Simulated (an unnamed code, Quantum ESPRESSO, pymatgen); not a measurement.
**How much do settings and programs move the PBE cell of TiO2 (Anatase)?**

The experiment: a structure determination of TiO2 (Anatase) (doi:10.1524/zkri.1972.136.3-4.273, 1972; from the Crystallography Open Database) gives coordinates of symmetry I4_1/amd and, in the standard setting, a = 3.7842 Å, c = 9.5146 Å, at 298.15 K. Of 3 other database entries left by a screen for date, conditions and known doubts (one for each paper, copies merged, outliers from papers on other subjects dropped), 3 agree within 0.3 % on the edges; their volumes differ by 0.0 to +0.1 %. The database also has entries of this formula in P4_2/mnm, Pbca and Pbcn, which weren't examined. The runs start from another database entry of the same phase, one of these (a = 3.7850 Å, c = 9.5196 Å). The calculations give a static lattice, without the thermal and zero-point expansion that the measured cell holds, so a cell somewhat smaller than measured can be the better one. Before PBE is judged against this, how far do numerical settings and the program move its result?

Calculated with the unnamed code; plane-wave DFT, scalar-relativistic, without spin-orbit coupling; levels PBE, program as each step says.

Most raw output is cut from this account.

### 1. The starting structure

It takes space group I4_1/amd (No. 141, tetragonal). The conventional cell has a = 3.785 Å, b = 3.785 Å, c = 9.520 Å, α = 90.00°, β = 90.00°, γ = 90.00°. Ti has 6 O at 1.93 to 2.00 Å nearest. O has 3 Ti at 1.93 to 2.00 Å nearest. Farther neighbours and most contacts between anions are not listed.

As a file:

```cif
data_structure
_symmetry_space_group_name_H-M 'I4_1/amd:1'
_symmetry_Int_Tables_number 141
_cell_length_a 3.7850
_cell_length_b 3.7850
_cell_length_c 9.5196
_cell_angle_alpha 90.000
_cell_angle_beta 90.000
_cell_angle_gamma 90.000
_cell_volume 136.38
loop_
_atom_site_label
_atom_site_type_symbol
_atom_site_symmetry_multiplicity
_atom_site_Wyckoff_symbol
_atom_site_fract_x
_atom_site_fract_y
_atom_site_fract_z
_atom_site_occupancy
Ti1 Ti 4 a 0.00000 0.00000 0.00000 1
O1 O 8 e 0.00000 0.00000 0.21017 1
```

### 2. PBE, the base run

PBE is the base level; it sets the cell against which the other runs are read. The cutoff is 420 eV.

Input file input.yaml:

```yaml
crystal:
  lattice:
    - [-1.8925, 1.8925, 4.7598]
    - [1.8925, -1.8925, 4.7598]
    - [1.8925, 1.8925, -4.7598]
  atoms:
    - { symbol: Ti, position: [0.0, 0.0, 0.0] }
    - { symbol: Ti, position: [0.75, 0.25, 0.5] }
    - { symbol: O, position: [0.21017, 0.21017, 0.0] }
    - { symbol: O, position: [0.96017, 0.46017, 0.5] }
    - { symbol: O, position: [0.53983, 0.03983, 0.5] }
    - { symbol: O, position: [0.78983, 0.78983, 0.0] }
kpoints:
  mp_grid: { grid: [10, 10, 10] }
scf:
  occupations: { method: fermi_dirac, width: 0.05 }
hamiltonian:
  xc: pbe
  pseudopotentials: { kind: paw, paw: { folder: soft_1 } }
relax:
  f_tol: 0.01
  max_steps: 60
  cell: { stress_tol: 0.02 }
output:
  forces: true
  stress: true
  write_density: true
  write_potential: true
  elf: true
  volumetric_format: npy
```

Started as:

```console
> dft run input.yaml --threads 4 --pin off --max-ram 10240MiB --backend cpu --events-out ev --progress --plain --runs-dir out
```

Run time: 36 s. Hardware: 4 threads of Arm Neoverse V1, shared host; peak memory 0.52 GiB; 2.3 min of CPU time.

Step by step:

| step | energy less that of the first step (eV) | largest force component (eV/Å) | pressure (GPa) | volume (Å³) |
| --- | --- | --- | --- | --- |
| 1 | 0.0000 | 0.2025 | 3.94 | 68.19 |
| 2 | -0.0225 | 0.1249 | 1.11 | 69.30 |
| 3 | -0.0265 | 0.0020 | -0.09 | 69.95 |
| 4 | -0.0266 | 0.0012 | -0.01 | 69.93 |
| 5 | -0.0266 | 0.0006 | 0.00 | 69.93 |
| 6* | -0.0318 | 0.0016 | 0.14 | 69.93 |
| 7 | -0.0317 | 0.0005 | 0.01 | 70.00 |
| 8* | -0.0319 | 0.0006 | 0.01 | 70.00 |
| 9 | -0.0319 | 0.0000 | 0.00 | 70.00 |
| 10* | -0.0319 | 0.0000 | 0.00 | 70.00 |

Relaxation steps marked * repeat the geometry before them on a plane-wave basis chosen anew for their cell, so energy and pressure can jump there.

Forces are held to the 16 operations that the run works with; a distortion that breaks them can't arise in this run.

| conventional cell, symmetrised | before | after | change |
| --- | --- | --- | --- |
| a (Å) | 3.785 | 3.798 | +0.4 % |
| b (Å) | 3.785 | 3.798 | +0.4 % |
| c (Å) | 9.520 | 9.704 | +1.9 % |
| volume (Å³/atom) | 11.36 | 11.67 | +2.7 % |

The atoms that moved most (Å, as changes of fractional coordinates times the final cell):

| atom | dx | dy | dz | length |
| --- | --- | --- | --- | --- |
| O5 | 0.000 | 0.000 | 0.037 | 0.037 |
| O3 | 0.000 | 0.000 | -0.037 | 0.037 |
| O6 | 0.000 | 0.000 | 0.037 | 0.037 |
| O4 | 0.000 | 0.000 | -0.037 | 0.037 |

The relaxed structure:

```xyz
6
Lattice="-1.8992 1.8992 4.8519 1.8992 -1.8992 4.8519 1.8992 1.8992 -4.8519" Properties=species:S:1:pos:R:3 pbc="T T T"
Ti    0.0000    0.0000    0.0000
Ti    0.0000    1.8992    2.4260
O     0.0000    0.0000    2.0029
O     0.0000    1.8992    4.4288
O     0.0000    1.8992    0.4231
O     0.0000    0.0000    7.7009
```

Conventional cell: a = 3.7984 Å (+0.38 %), c = 9.7038 Å (+1.99 %); volume 11.667 Å³ an atom.

PBE: volume error +2.8 %.

### 3. PBE, cutoff 600 eV

This run takes the base input with another plane-wave cutoff. Stress converges more slowly with the basis than energy does, so cells feel a low cutoff first.

Changes to input.yaml since step 2:

```diff
@@ -26,5 +26,3 @@
   stress: true
-  write_density: true
-  write_potential: true
-  elf: true
-  volumetric_format: npy
+basis:
+  ecutwfc: 600
```

Wall time 26 s (4 threads); peak memory 0.62 GiB.

Conventional cell: a = 3.7986 Å (+0.38 %), c = 9.7028 Å (+1.98 %); volume 11.667 Å³ an atom.

PBE, cutoff 600 eV: volume error +2.8 %, against +2.8 % for PBE; the edges move by 0.01 % at most.

### 4. PBE, k-mesh 13×13×13

This run takes the base input with another k-mesh, to see whether the cell has converged in Brillouin-zone sampling.

Changes to input.yaml since step 3:

```diff
@@ -13,3 +13,3 @@
 kpoints:
-  mp_grid: { grid: [10, 10, 10] }
+  mp_grid: { grid: [13, 13, 13] }
 scf:
@@ -26,3 +26 @@
   stress: true
-basis:
-  ecutwfc: 600
```

Wall time 51 s (4 threads); peak memory 0.6 GiB; 3.3 min of CPU time.

Conventional cell: a = 3.7984 Å (+0.38 %), c = 9.7038 Å (+1.99 %); volume 11.667 Å³ an atom.

PBE, k-mesh 13×13×13: volume error +2.8 %, against +2.8 % for PBE; the edges move by 0.00 % at most.

### 5. PBE, norm-conserving

Norm-conserving potentials replace PAW as a check on the core treatment; they need a much higher cutoff.

Changes to input.yaml since step 4:

```diff
@@ -13,3 +13,3 @@
 kpoints:
-  mp_grid: { grid: [13, 13, 13] }
+  mp_grid: { grid: [10, 10, 10] }
 scf:
@@ -18,3 +18,3 @@
   xc: pbe
-  pseudopotentials: { kind: paw, paw: { folder: soft_1 } }
+  pseudopotentials: { kind: nc }
 relax:
```

The job ended after 1.8 min (4 threads; peak memory 1 GiB).

Conventional cell: a = 3.7984 Å (+0.37 %), c = 9.6989 Å (+1.94 %); volume 11.661 Å³ an atom.

PBE, norm-conserving: volume error +2.7 %, against +2.8 % for PBE; the edges move by 0.05 % at most.

### 6. PBE, smearing 0.01 eV

This run takes the base input with another smearing width, since occupation smearing acts like an electronic temperature.

Changes to input.yaml since step 5:

```diff
@@ -15,6 +15,6 @@
 scf:
-  occupations: { method: fermi_dirac, width: 0.05 }
+  occupations: { method: fermi_dirac, width: 0.01 }
 hamiltonian:
   xc: pbe
-  pseudopotentials: { kind: nc }
+  pseudopotentials: { kind: paw, paw: { folder: soft_1 } }
 relax:
```

Wall time 28 s (4 threads); peak memory 0.48 GiB; 1.8 min of CPU time.

Conventional cell: a = 3.7984 Å (+0.38 %), c = 9.7038 Å (+1.99 %); volume 11.667 Å³ an atom.

PBE, smearing 0.01 eV: volume error +2.8 %, against +2.8 % for PBE; the edges move by 0.00 % at most, and across a gap the smearing has little to act on.

### 7. PBE (QE, GBRV)

PBE is run once more in Quantum ESPRESSO, as an independent check.

Input file pw.in:

```
&control
  calculation = 'vc-relax'
  pseudo_dir = './'
  outdir = './tmp'
  disk_io = 'none'
  tstress = .true.
  tprnfor = .true.
  forc_conv_thr = 3.89e-04
  etot_conv_thr = 1.0e-4
  nstep = 60
/
&system
  ibrav = 0
  nat = 6
  ntyp = 2
  ecutwfc = 40
  ecutrho = 240
  occupations = 'smearing'
  smearing = 'fd'
  degauss = 0.00367
/
&electrons
  conv_thr = 3.0e-08
  mixing_beta = 0.4
  electron_maxstep = 120
/
&ions
/
&cell
  press_conv_thr = 0.15
/
ATOMIC_SPECIES
  Ti 47.867 ti_pbe_v1.4.uspp.F.UPF
  O 15.999 o_pbe_v1.2.uspp.F.UPF
CELL_PARAMETERS angstrom
  -1.89250000 1.89250000 4.75980000
  1.89250000 -1.89250000 4.75980000
  1.89250000 1.89250000 -4.75980000
ATOMIC_POSITIONS crystal
  Ti 0.00000000 0.00000000 0.00000000
  Ti 0.75000000 0.25000000 0.50000000
  O 0.21017000 0.21017000 0.00000000
  O 0.96017000 0.46017000 0.50000000
  O 0.53983000 0.03983000 0.50000000
  O 0.78983000 0.78983000 0.00000000
K_POINTS automatic
  10 10 10 0 0 0
```

Started as:

```console
> OMP_NUM_THREADS=1 mpirun -n 4 pw.x -nk 4 -in pw.in > pw.x.log
```

Conventional cell: a = 3.8024 Å (+0.48 %), c = 9.6938 Å (+1.88 %); volume 11.679 Å³ an atom.

PBE (QE, GBRV): volume error +2.9 %, against +2.8 % for PBE; the edges move by 0.10 % at most.

### 8. All runs together

| run | Δa (%) | Δc (%) | c/a | ΔV (%) | largest atom shift from the start (Å) | wall time |
| --- | --- | --- | --- | --- | --- | --- |
| PBE | +0.38 | +1.99 | 2.5547 | +2.8 | 0.037 | 36 s |
| PBE, cutoff 600 eV | +0.38 | +1.98 | 2.5543 | +2.8 | 0.036 | 26 s |
| PBE, k-mesh 13×13×13 | +0.38 | +1.99 | 2.5547 | +2.8 | 0.037 | 51 s |
| PBE, norm-conserving | +0.37 | +1.94 | 2.5534 | +2.7 | 0.036 | 1.8 min |
| PBE, smearing 0.01 eV | +0.38 | +1.99 | 2.5547 | +2.8 | 0.037 | 28 s |
| PBE (QE, GBRV) | +0.48 | +1.88 | 2.5494 | +2.9 | 0.034 | – |

The measured c/a is 2.5143. Shifts are changes of fractional coordinates times the final cell. The unnamed code times are on 4 threads of Arm Neoverse V1, shared host.

### 9. Summary of results

```
measured volume                  : 11.354 Å³ an atom
PBE, base settings               : 11.667 Å³ an atom (+2.8 %)
range over the runs of the table : +2.7 to +2.9 %
```

Among the runs of the table, settings and programs move the PBE volume by 0.1 points at most (PBE (QE, GBRV)) and single edges by 0.11 %, against a volume error of +2.8 % in the base run. A denser mesh and a higher cutoff move no edge by more than 0.02 %. Across programs and their potentials the volume differs by +0.1 points (PBE (QE, GBRV)); their own cutoffs and meshes weren't tested, so this compares set-ups and not programs. Thermal and zero-point motion add to the measured volume, from a few tenths of a percent in stiff or open networks to a few percent in soft salts, soft metals and crystals of the lightest elements. A static lattice lacks it, so the fair target lies below the measured volume, by an amount that wasn't calculated. The series held 18 more runs that this account leaves out, of which 6 used unsound settings on purpose. Their results may lie outside the ranges given here.

[Logs are printed without paths, hosts, clocks, repeated set-up lines and the standing remarks that a program may print on its own settings, such as how far it seeks lower states.]

[Hosts, paths, dates, database ids (printed as entryN), source tags and the programs' standing remarks are cut or masked in the printed files.]

[Quantum ESPRESSO's closing line is left out.]

[This study's Quantum ESPRESSO runs used version 7.5.]
